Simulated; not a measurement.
# V_Ta in LiTaO3 (R3c), charge −5

How does the lattice of LiTaO3 (R3c) respond to V_Ta at charge −5, and which states lie at the filling edge? The model is a cell of 80 host atoms with 1 Ta taken out.

Program: an electronic-structure code. Level of theory: plane-wave PAW DFT, PBEsol; relaxation and single points of a defect supercell at fixed charge in a uniform background. Results are calculated unless marked as measured.

## (1) Set-up

The cell holds 79 atoms: 16 Li, 15 Ta and 48 O. Cell: a = 10.934 Å, b = 10.934 Å, c = 10.934 Å, α = 56.1°, β = 56.1°, γ = 56.1°. It derives from LiTaO3 (space group R3c). Nearest the centre at fractional (0.500, 0.500, 0.500): O55 at 1.92 Å, O67 at 1.92 Å, O36 at 1.92 Å, O29 at 2.06 Å, O48 at 2.06 Å, O14 at 2.06 Å, Li2 at 2.99 Å, Li30 at 3.05 Å. The cell carries charge −5.

Structure file:

```xyz
79
Lattice="5.1392 2.9671 9.1830 -5.1392 2.9671 9.1830 0.0000 -5.9342 9.1830" Properties=species:S:1:pos:R:3 pbc="T T T"
Li    0.0000    0.0000    3.8900
Li    0.0000    0.0000   10.7772
Ta    0.0000    0.0000    6.8761
O     0.6359    1.5305    7.8359
O    -0.9262    1.2690    5.5401
O     1.5621    0.1676    5.5401
O    -0.6359   -1.4367    5.5401
O    -1.6434   -0.2145    7.8359
O     1.0075   -1.3160    7.8359
Li    0.0000   -2.9671    8.4815
Li    0.0000   -2.9671   15.3687
Ta    0.0000   -2.9671   18.3549
Ta    0.0000   -2.9671   11.4676
O     0.6359   -1.4367   12.4274
O    -0.9262   -1.6981   10.1316
O     1.5621   -2.7995   10.1316
O    -0.6359   -4.4038   10.1316
O    -1.6434   -3.1816   12.4274
O     1.0075   -4.2831   12.4274
Li   -2.5696    1.4836    8.4815
Li   -2.5696    1.4836   15.3687
Ta   -2.5696    1.4836   18.3549
Ta   -2.5696    1.4836   11.4676
O    -1.9337    3.0140   12.4274
O    -3.4958    2.7526   10.1316
O    -1.0075    1.6512   10.1316
O    -3.2055    0.0469   10.1316
O    -4.2130    1.2690   12.4274
O    -1.5621    0.1676   12.4274
Li   -2.5696   -1.4836   13.0730
Li   -2.5696   -1.4836   19.9602
Ta   -2.5696   -1.4836   22.9464
Ta   -2.5696   -1.4836   16.0591
O    -1.9337    0.0469   17.0189
O    -3.4958   -0.2145   14.7231
O    -1.0075   -1.3160   14.7231
O    -3.2055   -2.9202   14.7231
O    -4.2130   -1.6981   17.0189
O    -1.5621   -2.7995   17.0189
Li    2.5696    1.4836    8.4815
Li    2.5696    1.4836   15.3687
Ta    2.5696    1.4836   18.3549
Ta    2.5696    1.4836   11.4676
O     3.2055    3.0140   12.4274
O     1.6434    2.7526   10.1316
O     4.1317    1.6512   10.1316
O     1.9337    0.0469   10.1316
O     0.9262    1.2690   12.4274
O     3.5771    0.1676   12.4274
Li    2.5696   -1.4836   13.0730
Li    2.5696   -1.4836   19.9602
Ta    2.5696   -1.4836   22.9464
Ta    2.5696   -1.4836   16.0591
O     3.2055    0.0469   17.0189
O     1.6434   -0.2145   14.7231
O     4.1317   -1.3160   14.7231
O     1.9337   -2.9202   14.7231
O     0.9262   -1.6981   17.0189
O     3.5771   -2.7995   17.0189
Li    0.0000    2.9671   13.0730
Li    0.0000    2.9671   19.9602
Ta    0.0000    2.9671   22.9464
Ta    0.0000    2.9671   16.0591
O     0.6359    4.4976   17.0189
O    -0.9262    4.2362   14.7231
O     1.5621    3.1347   14.7231
O    -0.6359    1.5305   14.7231
O    -1.6434    2.7526   17.0189
O     1.0075    1.6512   17.0189
Li    0.0000    0.0000   17.6645
Li    0.0000    0.0000   24.5517
Ta    0.0000    0.0000   27.5379
Ta    0.0000    0.0000   20.6506
O     0.6359    1.5305   21.6104
O    -0.9262    1.2690   19.3146
O     1.5621    0.1676   19.3146
O    -0.6359   -1.4367   19.3146
O    -1.6434   -0.2145   21.6104
O     1.0075   -1.3160   21.6104
```

Known beforehand: the electronic dielectric constant, (5.06, 5.06, 5.17), and the static one, (42.66, 42.66, 37.55), from a response run on this crystal (DFPT, PBEsol) at that run's own cell.

The cell's shortest repeat is 10.3 Å.

## (2) Geometry, PBEsol

Random displacements of about 0.05 Å break the site symmetry at the start, so that the relaxation can reach a distorted minimum if there is one. Forces are taken at one point at (¼, ¼, ¼). The cell holds 5 electrons more than the neutral one, with a uniform background that keeps it neutral on the whole.

The input, qm5.relax/input.yaml:

```yaml
crystal:
  lattice:
    - [2.56960308, 1.48356101, 4.59149847]
    - [-2.56960308, 1.48356101, 4.59149847]
    - [0.0, -2.96712207, 4.59149845]
  atoms:
    - { symbol: Li, position: [0.28240328, 0.28240328, 0.28240328] }
    - { symbol: Li, position: [0.78240328, 0.78240328, 0.78240328] }
    - { symbol: Ta, position: [0.99919127, 0.99919127, 0.99919127] }
    - { symbol: Ta, position: [0.49919127, 0.49919127, 0.49919127] }
    - { symbol: O, position: [0.86454189, 0.61706691, 0.22499564] }
    - { symbol: O, position: [0.36454189, 0.72499564, 0.11706691] }
    - { symbol: O, position: [0.72499564, 0.11706691, 0.36454189] }
    - { symbol: O, position: [0.11706691, 0.36454189, 0.72499564] }
    - { symbol: O, position: [0.22499564, 0.86454189, 0.61706691] }
    - { symbol: O, position: [0.61706691, 0.22499564, 0.86454189] }
  supercell: [2, 2, 2]
  defects: [{ vacancy: 2 }]
total_charge: -5
basis:
  ecutwfc: 420
  xc_grid: 2
hamiltonian:
  xc: pbesol
kpoints:
  mp_grid: { grid: [1, 1, 1], shift: [0.25, 0.25, 0.25] }
scf:
  occupations: { method: fixed }
  max_iter: 80
output:
  forces: true
  charged_corrections:
    epsilon: [5.06, 5.06, 5.17]
    static_epsilon: [42.66, 42.66, 37.55]
relax:
  f_tol: 0.02
  max_steps: 80
  random_displacement: { amplitude: 0.05, seed: 4957 }
checkpoint:
  write: "../qm5.relax.run"
  compress: false
  write_wavefunctions: true
  write_every: 100000
```

Command:

```bash
> dft run input.yaml --threads 4 --pin off --max-ram 14131MiB --backend cpu --events-out ev --progress --plain --runs-dir out
```

Numbers of over 12 decimals in the logs are rounded to 6 here.

The log of the run:

```text
[... repeated set-up lines and file paths are left out, and long positions are rounded to six places ...]
Engine: dft, aarch64-unknown-linux-gnu
Pseudopotentials: kind: paw
Pseudopotential: Li, paw, valence charge 3, recommended cutoff 420 eV (normal), Li.paw
Pseudopotential: Ta, paw, valence charge 13, recommended cutoff 420 eV (normal), Ta.paw
Pseudopotential: O, paw, valence charge 6, recommended cutoff 420 eV (normal), O.paw
Functional definition: PBEsol
  exchange = pbesol_x
  correlation = pbesol_c
Crystal: 79 atoms, lattice volume = 840.170 Å³
Basis set: ecut = 420 eV, 16399 PW (Γ), exchange–correlation on 150×150×150 points (8 copies of the dense FFT grid, shifted against one another)
Bands: 347, of which v1, the nominal top of the filled ones, is band 268 counted from 1 (267 counted from 0)
Symmetry: 1 space group operations
k-points: 1
Non-local potential: Li, projectors of the file, l = 0: 3, l = 1: 2, l = 2: 1
Non-local potential: Ta, projectors of the file, l = 0: 3, l = 1: 2, l = 2: 2, l = 3: 1
Non-local potential: O, projectors of the file, l = 0: 2, l = 1: 2, l = 2: 1
PAW form: soft (Blöchl's): semilocal exchange-correlation on the pseudo side does not see the compensation charge
PAW frozen core: Ta, regenerated for the run's functional, and the local potential with it (the file was generated under x = pbe(κ = 0.804, μ = 0.219515), c = pbe(β = 0.066725))
PAW frozen core: O, regenerated for the run's functional, and the local potential with it (the file was generated under x = pbe(κ = 0.804, μ = 0.219515), c = pbe(β = 0.066725))
PAW one-centre angular grid: Li, 110 points (default); XC on 64 Gauss nodes
PAW one-centre angular grid: Ta, 590 points (default); XC on 64 Gauss nodes
PAW one-centre angular grid: O, 110 points (default); XC on 64 Gauss nodes
Initial density: superposition of atomic densities (neutral atoms scaled as one to the charged cell's electrons: chi_scale 0, normalization atom), corrected by the library's trained network
Initial wavefunctions: pseudopotential atomic-orbital guess
Functional: x = pbesol(κ = 0.804, μ = 0.123457), c = pbesol(β = 0.046)
SCF iter   1: F=—  HF=-177303.951160 eV  |F-HF|=—  |Δ(HF+E_count)|=         —  Δρ=3.85e-2  dr2=2.05e1  ethr=1.77e-3  ⟨swp⟩=5.0  Hψ=1046  notcnv=0  defer=77
preconditioner: auto → Resta (q_TF=auto, 2.531 Å⁻¹)  ε∞=5.0  [insulator: Δε(μ)=2.696 eV  Ē_g=12.511 eV  n_scr=222 (ndim 8)  ℏωp=25.1 eV  f_vac=0.021  ε∞_Penn≈5.0]
SCF iter   2: F=—  HF=-177300.121408 eV  |F-HF|=—  |Δ(HF+E_count)|=    3.83e0  Δρ=2.20e-2  dr2=3.08e0  ethr=1.77e-3  ⟨swp⟩=2.0  Hψ=509  notcnv=0  defer=75
SCF iter   3: F=—  HF=-177299.579637 eV  |F-HF|=—  |Δ(HF+E_count)|=   5.42e-1  Δρ=6.75e-3  dr2=1.56e0  ethr=5.75e-4  ⟨swp⟩=2.0  Hψ=515  notcnv=0  defer=75
SCF iter   4: F=—  HF=-177299.357574 eV  |F-HF|=—  |Δ(HF+E_count)|=   2.22e-1  Δρ=6.69e-3  dr2=3.79e-1  ethr=2.92e-4  ⟨swp⟩=2.0  Hψ=369  notcnv=0  defer=77
SCF iter   5: F=—  HF=-177299.257549 eV  |F-HF|=—  |Δ(HF+E_count)|=   1.00e-1  Δρ=2.53e-3  dr2=5.99e-2  ethr=7.08e-5  ⟨swp⟩=2.0  Hψ=427  notcnv=0  defer=77
SCF iter   6: F=—  HF=-177299.257491 eV  |F-HF|=—  |Δ(HF+E_count)|=   5.81e-5  Δρ=2.20e-3  dr2=5.72e-2  ethr=1.12e-5  ⟨swp⟩=2.0  Hψ=507  notcnv=0  defer=77
SCF iter   7: F=—  HF=-177299.250886 eV  |F-HF|=—  |Δ(HF+E_count)|=   6.61e-3  Δρ=8.41e-4  dr2=1.26e-2  ethr=1.07e-5  ⟨swp⟩=2.0  Hψ=425  notcnv=0  defer=77
SCF iter   8: F=—  HF=-177299.249793 eV  |F-HF|=—  |Δ(HF+E_count)|=   1.09e-3  Δρ=2.21e-4  dr2=7.20e-4  ethr=2.35e-6  ⟨swp⟩=2.0  Hψ=422  notcnv=0  defer=76
SCF iter   9: F=—  HF=-177299.249894 eV  |F-HF|=—  |Δ(HF+E_count)|=   1.01e-4  Δρ=1.39e-4  dr2=1.82e-4  ethr=1.34e-7  ⟨swp⟩=2.0  Hψ=425  notcnv=0  defer=72
SCF iter  10: F=—  HF=-177299.249885 eV  |F-HF|=—  |Δ(HF+E_count)|=   8.68e-6  Δρ=6.00e-5  dr2=4.56e-5  ethr=3.40e-8  ⟨swp⟩=2.0  Hψ=425  notcnv=0  defer=72
SCF iter  11: F=-177299.249878 eV  HF=-177299.249884 eV  |F-HF|=5.51e-6  |Δ(HF+E_count)|=   1.59e-6  Δρ=2.81e-5  dr2=8.89e-6  ethr=1.87e-9  ⟨swp⟩=3.0  Hψ=1097  notcnv=0
SCF 1 converged in 11 iterations: F = -177299.249878 eV  dr2 = 8.89e-6
  greatest PAW one-centre occupation: 1.000 electrons in one spin orbital (limit 2), on the Ta atom at site 2 (counted from 0), in its partial waves of l = 0
relax step   1: F+E_penalty+E_count = -177299.24987838 eV  Δ(F+E_penalty+E_count) = +0.000e0 eV  max|allowed force component| = 6.231e0 eV/Å  Δτ_max = 0.0000 Å  (11 SCF iters, dr2 threshold 1.00e-5 eV, accepted)
[... the SCF cycles and remarks between the steps are left out from here to the last step ...]
relax step   2: F+E_penalty+E_count = -177306.69170717 eV  Δ(F+E_penalty+E_count) = -7.442e0 eV  max|allowed force component| = 1.241e0 eV/Å  Δτ_max = 0.1976 Å  (7 SCF iters, dr2 threshold 1.00e-4 eV, accepted)
relax step   3: F+E_penalty+E_count = -177307.26246526 eV  Δ(F+E_penalty+E_count) = -5.708e-1 eV  max|allowed force component| = 6.161e-1 eV/Å  Δτ_max = 0.1381 Å  (6 SCF iters, dr2 threshold 9.62e-5 eV, accepted)
relax step   4: F+E_penalty+E_count = -177307.59832903 eV  Δ(F+E_penalty+E_count) = -3.359e-1 eV  max|allowed force component| = 3.832e-1 eV/Å  Δτ_max = 0.1729 Å  (7 SCF iters, dr2 threshold 2.37e-5 eV, accepted)
relax step   5: F+E_penalty+E_count = -177307.73478588 eV  Δ(F+E_penalty+E_count) = -1.365e-1 eV  max|allowed force component| = 2.936e-1 eV/Å  Δτ_max = 0.1438 Å  (6 SCF iters, dr2 threshold 3.62e-5 eV, accepted)
relax step   6: F+E_penalty+E_count = -177307.78194686 eV  Δ(F+E_penalty+E_count) = -4.716e-2 eV  max|allowed force component| = 3.010e-1 eV/Å  Δτ_max = 0.2000 Å  (7 SCF iters, dr2 threshold 3.33e-5 eV, accepted)
relax step   7: F+E_penalty+E_count = -177307.82797724 eV  Δ(F+E_penalty+E_count) = -4.603e-2 eV  max|allowed force component| = 1.315e-1 eV/Å  Δτ_max = 0.0332 Å  (5 SCF iters, dr2 threshold 5.32e-5 eV, accepted)
relax step   8: F+E_penalty+E_count = -177307.84116948 eV  Δ(F+E_penalty+E_count) = -1.319e-2 eV  max|allowed force component| = 9.215e-2 eV/Å  Δτ_max = 0.0351 Å  (6 SCF iters, dr2 threshold 3.30e-6 eV, accepted)
relax step   9: F+E_penalty+E_count = -177307.86658184 eV  Δ(F+E_penalty+E_count) = -2.541e-2 eV  max|allowed force component| = 7.427e-2 eV/Å  Δτ_max = 0.1248 Å  (7 SCF iters, dr2 threshold 1.62e-6 eV, accepted)
relax step  10: F+E_penalty+E_count = -177307.93021355 eV  Δ(F+E_penalty+E_count) = -6.363e-2 eV  max|allowed force component| = 1.668e-1 eV/Å  Δτ_max = 0.1950 Å  (8 SCF iters, dr2 threshold 2.71e-6 eV, accepted)
[...]
relax step  19: F+E_penalty+E_count = -177308.52693210 eV  Δ(F+E_penalty+E_count) = -1.126e-1 eV  max|allowed force component| = 5.703e-1 eV/Å  Δτ_max = 0.1951 Å  (6 SCF iters, dr2 threshold 1.00e-4 eV, accepted)
relax step  20: F+E_penalty+E_count = -177308.64674957 eV  Δ(F+E_penalty+E_count) = -1.198e-1 eV  max|allowed force component| = 5.245e-1 eV/Å  Δτ_max = 0.1990 Å  (6 SCF iters, dr2 threshold 1.00e-4 eV, accepted)
relax step  21: F+E_penalty+E_count = -177308.75672482 eV  Δ(F+E_penalty+E_count) = -1.100e-1 eV  max|allowed force component| = 3.965e-1 eV/Å  Δτ_max = 0.1933 Å  (6 SCF iters, dr2 threshold 1.00e-4 eV, accepted)
relax step  22: F+E_penalty+E_count = -177308.81598794 eV  Δ(F+E_penalty+E_count) = -5.926e-2 eV  max|allowed force component| = 2.091e-1 eV/Å  Δτ_max = 0.1949 Å  (6 SCF iters, dr2 threshold 8.99e-5 eV, accepted)
relax step  23: F+E_penalty+E_count = -177308.80752857 eV  Δ(F+E_penalty+E_count) = +8.459e-3 eV  max|allowed force component| = 2.002e-1 eV/Å  Δτ_max = 0.1376 Å  (7 SCF iters, dr2 threshold 1.22e-5 eV, rejected (line search))
relax step  24: F+E_penalty+E_count = -177308.83211309 eV  Δ(F+E_penalty+E_count) = -1.613e-2 eV  max|allowed force component| = 1.089e-1 eV/Å  Δτ_max = 0.0670 Å  (9 SCF iters, accepted)
relax step  25: F+E_penalty+E_count = -177308.83726133 eV  Δ(F+E_penalty+E_count) = -5.148e-3 eV  max|allowed force component| = 1.086e-1 eV/Å  Δτ_max = 0.0602 Å  (6 SCF iters, dr2 threshold 3.21e-6 eV, accepted)
relax step  26: F+E_penalty+E_count = -177308.84082206 eV  Δ(F+E_penalty+E_count) = -3.561e-3 eV  max|allowed force component| = 5.345e-2 eV/Å  Δτ_max = 0.0308 Å  (6 SCF iters, dr2 threshold 3.20e-6 eV, accepted)
relax step  27: F+E_penalty+E_count = -177308.84198808 eV  Δ(F+E_penalty+E_count) = -1.166e-3 eV  max|allowed force component| = 3.413e-2 eV/Å  Δτ_max = 0.0123 Å  (6 SCF iters, dr2 threshold 6.93e-7 eV, accepted)
relax step  28: F+E_penalty+E_count = -177308.84139307 eV  Δ(F+E_penalty+E_count) = +5.950e-4 eV  max|allowed force component| = 3.497e-2 eV/Å  Δτ_max = 0.0168 Å  (7 SCF iters, rejected (line search))
relax step  29: F+E_penalty+E_count = -177308.84087729 eV  Δ(F+E_penalty+E_count) = +1.111e-3 eV  max|allowed force component| = 8.544e-2 eV/Å  Δτ_max = 0.0084 Å  (7 SCF iters, rejected (line search))
SCF iter   1: F=—  HF=-177308.842543 eV  |F-HF|=—  |Δ(HF+E_count)|=         —  Δρ=3.35e-4  dr2=8.54e-4  ethr=1.40e-6  ⟨swp⟩=4.0  Hψ=679  notcnv=0  defer=77
SCF iter   2: F=—  HF=-177308.842393 eV  |F-HF|=—  |Δ(HF+E_count)|=   1.50e-4  Δρ=1.79e-4  dr2=2.40e-4  ethr=1.59e-7  ⟨swp⟩=2.0  Hψ=376  notcnv=0  defer=73
SCF iter   3: F=—  HF=-177308.842343 eV  |F-HF|=—  |Δ(HF+E_count)|=   4.99e-5  Δρ=9.21e-5  dr2=8.25e-5  ethr=4.47e-8  ⟨swp⟩=2.0  Hψ=454  notcnv=0  defer=73
SCF iter   4: F=—  HF=-177308.842460 eV  |F-HF|=—  |Δ(HF+E_count)|=   1.17e-4  Δρ=1.95e-5  dr2=3.82e-6  ethr=1.54e-8  ⟨swp⟩=2.0  Hψ=447  notcnv=0  defer=73
SCF iter   5: F=—  HF=-177308.842460 eV  |F-HF|=—  |Δ(HF+E_count)|=   2.65e-8  Δρ=8.55e-6  dr2=5.93e-7  ethr=7.13e-10  ⟨swp⟩=2.0  Hψ=523  notcnv=0  defer=73
SCF iter   6: F=—  HF=-177308.842460 eV  |F-HF|=—  |Δ(HF+E_count)|=   6.84e-9  Δρ=4.76e-6  dr2=1.67e-7  ethr=1.87e-11  ⟨swp⟩=5.0  Hψ=1031  notcnv=0
SCF iter   7: F=-177308.842460 eV  HF=-177308.842460 eV  |F-HF|=4.54e-9  |Δ(HF+E_count)|=   6.61e-9  Δρ=1.01e-6  dr2=1.07e-8  ethr=1.87e-11  ⟨swp⟩=4.0  Hψ=891  notcnv=0
SCF 30 converged in 7 iterations: F = -177308.842460 eV  dr2 = 1.07e-8
relax step  30: F+E_penalty+E_count = -177308.84245994 eV  Δ(F+E_penalty+E_count) = -4.719e-4 eV  max|allowed force component| = 6.467e-3 eV/Å  Δτ_max = 0.0042 Å  (7 SCF iters, accepted)
NSCF: frozen V_eff on 1 k-points
the band table was solved once a step of the walk had ended and its energy, with any forces and stress, was formed, with the checks that follow a solve (1498 applications of the Hamiltonian). They found nothing against the state; [...]
SCF converged after 7 iterations
Free energy (F): -177308.842460 eV
Harris-Foulkes:  -177308.842460 eV  (|F-HF|=4.54e-9)
Internal energy: -177308.842460 eV  (E = F + TS)
E sigma→0 (E₀):  -177308.842460 eV
Fermi energy:    7.278859 eV
--- Per-component energies (eV) ---
  E_band       = -4687.692609
  E_kinetic    = 14312.562403
  E_local      = -32369.375830  (includes V_loc(G=0)·N_el)
  E_nonlocal   = 2064.284829
  E_hartree    = 11391.330333
  E_xc         = -6968.019473
  E_vxc        = -7824.723188  (∫ρ·V_xc dr)
  E_paw        = -131736.924282  (= ΣΔE_a)
  E_vpaw       = -3653.223252  (= ΣTr[D̂ρ^β])
  E_aug_tail   = 0.121001  (compensation charges beyond the density's cutoff)
  E_ewald      = -34007.719957
  E_core_change = 4.898517  (= ΣΔE_core)
  E_smearing   = -0.000000  (= −TS)
  E_closure    = 0.000000  (closes the sum)
  E_deformation_potential = -87.883687  (in the stress; not in F)
  Σ components = -177308.842460   (vs F -177308.842460, Δ=0.00e0)
--- Forces (eV/Å), atoms counted from 1 ---
  atom   1  Li     0.00010353    -0.00021330     0.00142036
  atom   2  Li     0.00010876     0.00021393     0.00001637
  [... 11 atoms left out ...]
  atom  14  O      0.00093537     0.00203287     0.00077634
  [... 14 atoms left out ...]
  atom  29  O      0.00055652    -0.00084648    -0.00011746
  atom  30  Li     0.00129351    -0.00003553    -0.00004260
  [... 5 atoms left out ...]
  atom  36  O     -0.00045839    -0.00134150     0.00065161
  [... 11 atoms left out ...]
  atom  48  O     -0.00205179    -0.00055517     0.00086801
  [... 1 atom left out ...]
  atom  50  Li    -0.00072603     0.00149884     0.00111899
  [... 4 atoms left out ...]
  atom  55  O      0.00016990     0.00019520    -0.00031034
  [... 4 atoms left out ...]
  atom  60  Li    -0.00094332    -0.00172066     0.00067652
  [... 6 atoms left out ...]
  atom  67  O      0.00015132    -0.00007330    -0.00003503
  [... 12 atoms left out ...]
  max |Σ_I F_I| component: 1.98e-5 eV/Å
--- Charged-cell corrections in eV (Makov–Payne, q = -5.000 e, ε = [42.660, 42.660, 37.550]) ---
  F (periodic)     = -177308.842460  (uncorrected; the corrections below are reported, never added to it)
  E_corr1          = +1.342331  (monopole, q²α_M/2ε̄L, of the cell on which ε is isotropic)
  F Makov-Payne    = -177307.500129  (F + E_corr1; no measured alignment; for a localised charge, not one spread in a band: unchecked)
  no potential alignment in this run, which stands beside a crystal: run the host's input off dft write-host-input, and read the two finished runs by dft place-levels (neither reads a slab, a wire or a sheet, whose cell leaves a vacuum)
--- Band table (eV) ---
  k-point 0: bands = ["-59.8509", "-59.8116", "-59.7938", "-59.7937", [... 339 left out ...] "17.6385", "17.6665", "17.7260", "17.7617"]
--- Relaxed structure (30 steps of the walk, 27 accepted, 0 SCFs on fresh bases) ---
  F+E_penalty+E_count = -177308.84245994 eV   max|allowed force component| = 6.467e-3 eV/Å
  atoms:
    - { symbol: Li, position: [0.142507, 0.141854, 0.142384] }
    - { symbol: Li, position: [0.402326, 0.401657, 0.402213] }
    [... 11 atoms left out ...]
    - { symbol: O, position: [0.419954, 0.306668, 0.617814] }
    [... 14 atoms left out ...]
    - { symbol: O, position: [0.307360, 0.617254, 0.419845] }
    - { symbol: Li, position: [0.285386, 0.521229, 0.626224] }
    [... 5 atoms left out ...]
    - { symbol: O, position: [0.364937, 0.557033, 0.704778] }
    [... 11 atoms left out ...]
    - { symbol: O, position: [0.617940, 0.419281, 0.307219] }
    [... 1 atom left out ...]
    - { symbol: Li, position: [0.626339, 0.284668, 0.521798] }
    [... 4 atoms left out ...]
    - { symbol: O, position: [0.704908, 0.364230, 0.557590] }
    [... 4 atoms left out ...]
    - { symbol: Li, position: [0.521953, 0.625673, 0.285196] }
    [... 6 atoms left out ...]
    - { symbol: O, position: [0.557696, 0.704250, 0.364789] }
    [... 12 atoms left out ...]
```

It took 5.5 min on 4 threads of Arm Neoverse V2, shared host; peak memory 2 GiB; 21 min of CPU time.

Relaxation path (22 of 30):

```csv
step,energy less that of the first step (eV),largest force component (eV/Å)
1,0.0000,6.2306
2,-7.4418,1.2407
4,-8.3485,0.3832
5,-8.4849,0.2936
7,-8.5781,0.1315
8,-8.5913,0.0921
9,-8.6167,0.0743
11,-8.7967,0.2499
12,-8.9274,0.3048
13,-8.9465,0.3002
15,-8.9943,0.1972
16,-9.0213,0.1701
18,-9.1645,0.5017
19,-9.2771,0.5703
20,-9.3969,0.5245
22,-9.5661,0.2091
23,-9.5577,0.2002
24,-9.5822,0.1089
26,-9.5909,0.0535
27,-9.5921,0.0341
29,-9.5910,0.0854
30,-9.5926,0.0065
```

Relaxation steps 23, 28, 29 were tried and not accepted.

The atoms that moved most (Å, from the sites as typed, ahead of the random displacement, the mean shift of all atoms taken out):

```csv
atom,dx,dy,dz,length
Li70,0.000,0.000,-1.882,1.882
Li30,1.354,0.162,0.081,1.366
Li50,-0.817,1.091,0.081,1.366
Li60,-0.536,-1.253,0.081,1.366
Li2,0.000,0.000,0.296,0.296
O67,-0.121,0.050,0.212,0.249
O36,0.017,-0.130,0.212,0.249
O55,0.104,0.079,0.212,0.249
```

The largest force component ends at 0.0065 eV/Å, within the tolerance of 0.02 eV/Å. The energy fell by 9.59 eV, counted from the randomly displaced start.

The atoms nearest to the centre after the run:

```csv
atom,distance (Å)
Li60,1.893
Li30,1.894
Li50,1.899
Li70,2.022
O67,2.108
O36,2.109
O55,2.113
O29,2.147
O48,2.151
O14,2.151
```

[end of part 1 of 2]

[Logs are printed without paths, hosts, clocks, repeated set-up lines and the standing remarks that a program may print on its own settings, such as how far it seeks lower states.]

[Hosts, paths, dates, database ids (printed as entryN), source tags and the programs' standing remarks are cut or masked in the printed files.]

[A defect's name tells the site on which it was built; relaxed atoms can leave that site.]

[For some hosts the program warned that the k-mesh of the response run may be too coarse for force constants and the static dielectric constant; such warnings are not shown here.]
